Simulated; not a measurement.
# BP (F-43m): V_P, q = −1, part 2 of 2

Aim: the structure, spin and electronic states of V_P in BP (F-43m) with charge −1. The model is a cell of 54 host atoms with 1 P taken out.

Plane-wave PAW DFT, r2SCAN; relaxation and single points of a defect supercell at fixed charge in a uniform background.

So far: The starting structure; Geometry, r2SCAN.

## Step 3: Levels and charges at this geometry

Level of this step: plane-wave PAW DFT, r2SCAN; single point of a charged defect supercell on the structure relaxed with r2SCAN.

This run also reports how far each state near the gap is spread.

File qm1.point/input.yaml:

```yaml
crystal:
  checkpoint: "../qm1.relax.run"
  host: checkpoint
total_charge: -1
basis:
  ecutwfc: 500
  xc_grid: 2
hamiltonian:
  xc: r2scan
kpoints:
  mp_grid: { grid: [2, 2, 2], shift: [0.5, 0.5, 0.5] }
scf:
  occupations: { method: fixed }
  max_iter: 60
output:
  forces: true
  eigenvalues: true
  charged_corrections:
    epsilon: 9.31
    static_epsilon: 9.42
    defect_position: [0.25, 0.583333, 0.583333]
  eigenstates: { localisation: true }
  populations: true
  band_densities: [{ bands: [v1, v1] }, { bands: [c1, c1] }]
  write_density: true
  write_potential: true
  volumetric_format: npy
checkpoint:
  read: "../qm1.relax.run"
  write: "../qm1.point.run"
  compress: false
  write_wavefunctions: false
  write_every: 100000
```

Command:

```console
> dft run input.yaml --threads 4 --pin off --max-ram 7536MiB --backend cpu --events-out ev --progress --plain --runs-dir out
```

Numbers of over 12 decimals in the logs are rounded to 6 here.

The log of the run:

```text
[...]
crystal.checkpoint: the structure is that of <dir>, a `relax` run, at its step 7: its result, under r2scan at a charge of -1 e; 53 atoms read, 0 with a starting moment; crystal.structure_sha256 for this input is
[...]
Crystal: 53 atoms, lattice volume = 630.197 Å³
Basis set: ecut = 500 eV, 16049 PW (Γ), exchange–correlation on 144×144×144 points (8 copies of the dense FFT grid, shifted against one another)
Bands: 159, of which v1, the nominal top of the filled ones, is band 106 counted from 1 (105 counted from 0)
Symmetry: 1 space group operations
[...]
k-points: 4 of 8 (time reversal used)
[...]
Stability of the state it starts from, as read at its close in the unpolarized treatment: not read negative (Ritz values of 1 − χ₀K, real part plus size of imaginary part, from 1.0 to 1.7, by its mixing steps under no symmetry)
[...]
SCF iter   1: F=—  HF=-23975.611575 eV  |F-HF|=—  |Δ(HF+E_count)|=         —  Δρ=9.80e-7  dr2=6.93e-9  dr2_τ=3.33e-10  ethr=1.03e-11  ⟨swp⟩=3.0  Hψ=1486  notcnv=0
[...]
SCF iter   2: F=-23975.611575 eV  HF=-23975.611575 eV  |F-HF|=3.02e-9  |Δ(HF+E_count)|=   4.23e-9  Δρ=6.51e-7  dr2=3.22e-9  dr2_τ=2.78e-11  ethr=3.27e-12  ⟨swp⟩=9.0  Hψ=2943  notcnv=0
SCF 1 converged in 2 iterations: F = -23975.611575 eV  dr2 = 3.22e-9
[...]
SCF converged after 2 iterations
Free energy (F): -23975.611575 eV
[...]
Internal energy: -23975.611575 eV  (E = F + TS)
E sigma→0 (E₀):  -23975.611575 eV
Fermi energy:    10.258570 eV
[...]
--- Forces (eV/Å), atoms counted from 1 ---
  atom   1  B     -0.00004713    -0.00002596     0.00009113
  atom   2  P     -0.00031552     0.00122396     0.00062053
  [... 3 atoms left out ...]
  atom   6  P     -0.00006697    -0.00037415    -0.00037294
  [... 6 atoms left out ...]
  atom  13  P     -0.00083320    -0.00149562     0.00026953
  [... 2 atoms left out ...]
  atom  16  B      0.00472612    -0.00466304    -0.00510432
  [... 4 atoms left out ...]
  atom  21  P      0.00095795    -0.00144713     0.00014212
  [... 3 atoms left out ...]
  atom  25  P      0.00008668    -0.00058734    -0.00143663
  [... 2 atoms left out ...]
  atom  28  B      0.00085988    -0.00156992     0.00173583
  [... 3 atoms left out ...]
  atom  32  B     -0.00116830     0.00041677     0.00047230
  [... 1 atom left out ...]
  atom  34  B     -0.00300668    -0.00236922    -0.00254210
  [... 12 atoms left out ...]
  atom  47  P     -0.00032262    -0.00058103    -0.00066203
  [... 3 atoms left out ...]
  atom  51  P      0.00047359    -0.00077690    -0.00125379
  [... 2 atoms left out ...]
  max |Σ_I F_I| component: 2.45e-3 eV/Å
--- Charged-cell corrections in eV (Makov–Payne, q = -1.000 e, ε = 9.310 of the electrons, 9.420 with the ions) ---
[...]
E_corr1          = +0.260527  (monopole, q²α_M/2εL)
  F Makov-Payne    = n/a  (the rows are of the electrons' constant alone; dft place-levels tells what screens the charge)
[...]
--- Band table (eV) ---
[...]
[... further k-points left out ...]
--- Löwdin populations: 53 sites ---
  site symbol       q [e]
     0      B      3.6979
     1      P      4.2629
  [... 3 atoms left out ...]
     5      P      4.2316
  [... 6 atoms left out ...]
    12      P      4.2316
  [... 2 atoms left out ...]
    15      B      3.6683
  [... 4 atoms left out ...]
    20      P      4.2316
  [... 3 atoms left out ...]
    24      P      4.2317
  [... 2 atoms left out ...]
    27      B      3.6682
  [... 3 atoms left out ...]
    31      B      3.6683
  [... 1 atom left out ...]
    33      B      3.6574
  [... 12 atoms left out ...]
    46      P      4.2318
  [... 3 atoms left out ...]
    50      P      4.2318
  [... 2 atoms left out ...]
  spilling = 0.009193 (of n_electrons = 212.000000)
--- Band densities, each state counted as filled ---
  window                                       electrons  max residual (eV)  cut levels
  bands: [v1, v1]                               2.000000             2.7e-9           0
  bands: [c1, c1]                               2.000000             4.5e-5           1
```

Elapsed: 21 s, on 4 threads of Arm Neoverse V2, shared host; peak memory 2.6 GiB; 81 s of CPU time.

States next to the filling edge at the first k-point, on the run's own zero (eigenstates.tsv). The participation number counts the atoms that a state is spread over, of 53; bands count from 0.

```csv
spin,band,energy (eV),occupation,participation,largest share on,share
both,100,7.553,2.00,45.7,B52,0.04
both,101,7.637,2.00,46.2,B9,0.03
both,102,7.882,2.00,11.2,B16,0.15
both,103,8.361,2.00,47.5,B9,0.03
both,104,8.361,2.00,47.5,B9,0.03
both,105,10.259,2.00,7.8,B34,0.33
both,106,10.631,0.00,29.0,B28,0.12
both,107,10.632,0.00,29.1,B16,0.13
both,108,10.874,0.00,46.9,B34,0.04
both,109,10.902,0.00,25.3,B28,0.13
both,110,10.903,0.00,25.2,B16,0.15
```

Under r2SCAN at the first k-point of a 2×2×2 shifted mesh, the highest filled state is spread over 8 of 53 atoms, and the lowest empty one, 0.37 eV above it, is spread over 29 of 53 atoms.

Valence electrons by atom (Löwdin), nearest atoms first, with the excess over far atoms of the same element, which can also hold differences between inequivalent host sites (the log counts sites from 0):

```csv
atom,distance from the centre (Å),electrons,excess
B16,2.08,3.668,-0.024
B32,2.08,3.668,-0.024
B28,2.09,3.668,-0.024
B34,2.15,3.657,-0.035
P13,3.17,4.232,-0.031
P51,3.17,4.232,-0.031
P25,3.17,4.232,-0.031
P47,3.17,4.232,-0.031
```

Smooth density of the highest filled band in the ac plane at fractional y = 0.583, through the centre, with atoms of P within 0.45 Å of it.

Values in Å⁻³, 13 rows by 16 columns, each cell a mean:
```
0.002 0.001 0.001 0.002 0.008 0.008 0.004 0.001 0.001 0.000 0.001 0.003 0.005 0.005 0.002 0.002
0.003 0.001 0.001 0.004 0.004 0.005 0.003 0.001 0.000 0.000 0.001 0.000 0.001 0.005 0.006 0.002
0.015 0.010 0.004 0.008 0.015 0.007 0.007 0.005 0.001 0.001 0.002 0.001 0.001 0.005 0.007 0.003
0.036 0.042 0.012 0.007 0.026 0.036 0.011 0.007 0.004 0.002 0.006 0.007 0.003 0.004 0.008 0.003
0.028 0.054 0.024 0.006 0.010 0.035 0.035 0.011 0.005 0.005 0.013 0.016 0.012 0.007 0.006 0.004
0.008 0.017 0.014 0.007 0.004 0.007 0.013 0.013 0.007 0.001 0.007 0.008 0.007 0.009 0.004 0.002
0.002 0.003 0.005 0.010 0.018 0.018 0.009 0.004 0.002 0.001 0.001 0.001 0.001 0.001 0.002 0.002
0.003 0.002 0.002 0.009 0.032 0.059 0.038 0.012 0.002 0.001 0.002 0.002 0.001 0.000 0.000 0.001
0.002 0.002 0.002 0.004 0.010 0.022 0.022 0.012 0.005 0.001 0.003 0.003 0.001 0.001 0.000 0.001
0.000 0.001 0.002 0.002 0.002 0.006 0.005 0.004 0.004 0.001 0.002 0.001 0.000 0.000 0.000 0.000
0.000 0.000 0.001 0.006 0.010 0.005 0.005 0.006 0.007 0.004 0.006 0.003 0.001 0.000 0.000 0.000
0.001 0.001 0.000 0.004 0.012 0.010 0.002 0.001 0.001 0.001 0.009 0.014 0.006 0.001 0.000 0.001
0.003 0.002 0.001 0.005 0.013 0.015 0.006 0.001 0.000 0.001 0.005 0.016 0.014 0.005 0.001 0.002
```
Columns run along a (9.6 Å), rows up along c (9.6 Å). Atoms in or near the plane, at fractional coordinates: P at (0.25, 0.25), P at (0.25, 0.91), P at (0.58, 0.25), P at (0.58, 0.58), P at (0.58, 0.92), P at (0.92, 0.25), P at (0.92, 0.58), P at (0.92, 0.91).

Smooth density of the lowest empty band in the ac plane at fractional y = 0.583, through the centre, with atoms of P within 0.45 Å of it.

Ten steps, logarithmic in the rise over the least value, from '_' (0.00 Å⁻³) to '@' (0.11 Å⁻³), each cell a mean:
```
::--------::==******++--........______..::--==--::::::
......::::::..--++====::::....____........::--::..__..
::..______::::..====::......::..__......__..::--::..::
----::..::--==--==++++--::....::........__..::----::--
====--::--++****====++++==::........__......::----::::
==++==----++**####++==++++==::..::::....::..::----::::
++****==--==**%%@@%%**==++++==::======::------------::
==****++--::++##@@@@@@**==++++--++****============--::
--++**++==::::++##@@@@%%++--==--++******====++++==--::
--==++++==::__::++##%%##**++--..==****++====++++::..::
::----====--::..::==++****++--....==++====----==::__..
....::------------::--====--::..::::::::::::::::..__..
......::::--==++++++==--::::..__::--::..........____..
::......::--==++******==--::..__::====--......______..
::::......::--==******++==--::__..--====::......__..::
::::::....::::--====++++====--....::----::............
..::..........::--::::::::--::....::::::..____........
....______..__::--==----::::::____::::..____....____..
....____..::----====----------::..::::______..::..__..
..........::==++++==--::::::----------::______........
..........::--==++==--::......::::--==--::____________
::::......--========--::..____....--====--::..______..
------....--++++++==--::..______..::--====--::..__..::
--====--..--++******==..__........__::--====--::..::::
```
Columns run along a (9.6 Å), rows up along c (9.6 Å). Atoms in or near the plane, at fractional coordinates: P at (0.25, 0.25), P at (0.25, 0.91), P at (0.58, 0.25), P at (0.58, 0.58), P at (0.58, 0.92), P at (0.92, 0.25), P at (0.92, 0.58), P at (0.92, 0.91).

Valence density in the ac plane at fractional y = 0.583, through the centre, with atoms of P within 0.45 Å of it. It is the smooth field of the valence electrons, not physical close to the nuclei.

Ten even steps from '_' (0.04 e/Å³) to '@' (0.84 e/Å³), each cell a mean:
```
##++++##@@##++%%@@**++++##@@##++%%@@##++++##@@##++%%@@
##==--++%%**..::####==--++%%**..::%%##==--==##**..::%%
**--::::==**--::++**--..::==**==::++**--..::==**==::==
**--..__..--**%%@@##--..__..--**%%%%**--..__..--**%%%%
##--..____..--**@@##==..____..--##%%##--..____..==##@@
**==..______..--****++--......::==****==::......::==**
**==::________..--++++++==------==++**++==--------==++
**==::..________..--++**####**********************####
##==::..__________..::++##@@##++%%@@##++++##@@##++%%@@
##==::..____________..::==%%**..--%%##==--==####::::##
**--..__________________..==**==--++**--..::--**==::++
**--..____________________..--**%%%%**--..__..--**%%%%
##--..__________..__________..--##%%**--..____..--**%%
**==::..__......::::::....__..::==****==::..__..::==**
**++==----------======----------==++**++==--::::--==++
********##****####**++**####****##****++**********##**
**++++##@@##==%%@@##++**%%@@**==%%@@**++++##@@##++%%@@
##==--==##**..::####====++%%**..::##**==--++%%**..::%%
**--..::--**==--++**--::::==**==--****--..::==**==::++
**--..__..--**%%%%**--..__..--**%%%%**--..__..--**%%@@
##--..____..--**%%**--..____..--**%%**--..____..--**%%
**==::..__..::==****==::..__..::==****==::..__..::==**
**++==--::::--==++**++==--::::--==++**++==--::::--==++
**************##****************##********************
```
Columns run along a (9.6 Å), rows up along c (9.6 Å). Atoms in or near the plane, at fractional coordinates: P at (0.25, 0.25), P at (0.25, 0.91), P at (0.58, 0.25), P at (0.58, 0.58), P at (0.58, 0.92), P at (0.92, 0.25), P at (0.92, 0.58), P at (0.92, 0.91).

## Step 4: Results

- charge: −1
- total moment: none, the run has no spin polarisation
- energy gained in the first finished relaxation of this state as set up: 1.77 eV, from the randomly displaced start
- largest displacement from the ideal sites: 0.19 Å
- atoms nearest to the centre: B 2.08, B 2.08, B 2.09, B 2.15, P 3.17, P 3.17, P 3.17, P 3.17, P 3.18, P 3.18, P 3.18, P 3.18, P 3.18, P 3.18 Å
- highest filled state at the first k-point: spread over 8 of 53 atoms
- lowest empty state at the first k-point: 0.37 eV above it, spread over 29 of 53 atoms

What this shows: At charge −1 the cell relaxes by 1.77 eV from its start (a figure that depends in part on that start) in its first finished relaxation; after the last one (r2SCAN) atoms stand up to 0.19 Å from the ideal sites; at the first k-point the highest filled state is spread over 8 of 53 atoms and the lowest empty one lies 0.37 eV above it. place-levels (r2SCAN) holds charge −1 at 0 μB (lowest) and 2 μB (0.06 eV over the lowest), and puts (0/−1) at 1.41 eV above the valence top, with a gap of 1.41 eV. The energy fell by 1.766 eV from the randomly displaced start; against the sites as typed, B34 ends farthest off, by 0.19 Å, once the mean shift is taken out. Against a neutral run at the same places, place-levels reads the difference in charge as narrow (1.35 Å where it is widest against the cell, wide from 1.36 Å); the carrier so read can be that of either run. Keep in mind: r2SCAN makes the gap too small and tends to spread out bound carriers.

[Logs are printed without paths, hosts, clocks, repeated set-up lines and the standing remarks that a program may print on its own settings, such as how far it seeks lower states.]

[Hosts, paths, dates, database ids (printed as entryN), source tags and the programs' standing remarks are cut or masked in the printed files.]

[A defect's name tells the site on which it was built; relaxed atoms can leave that site.]

[For some hosts the program warned that the k-mesh of the response run may be too coarse for force constants and the static dielectric constant; such warnings are not shown here.]
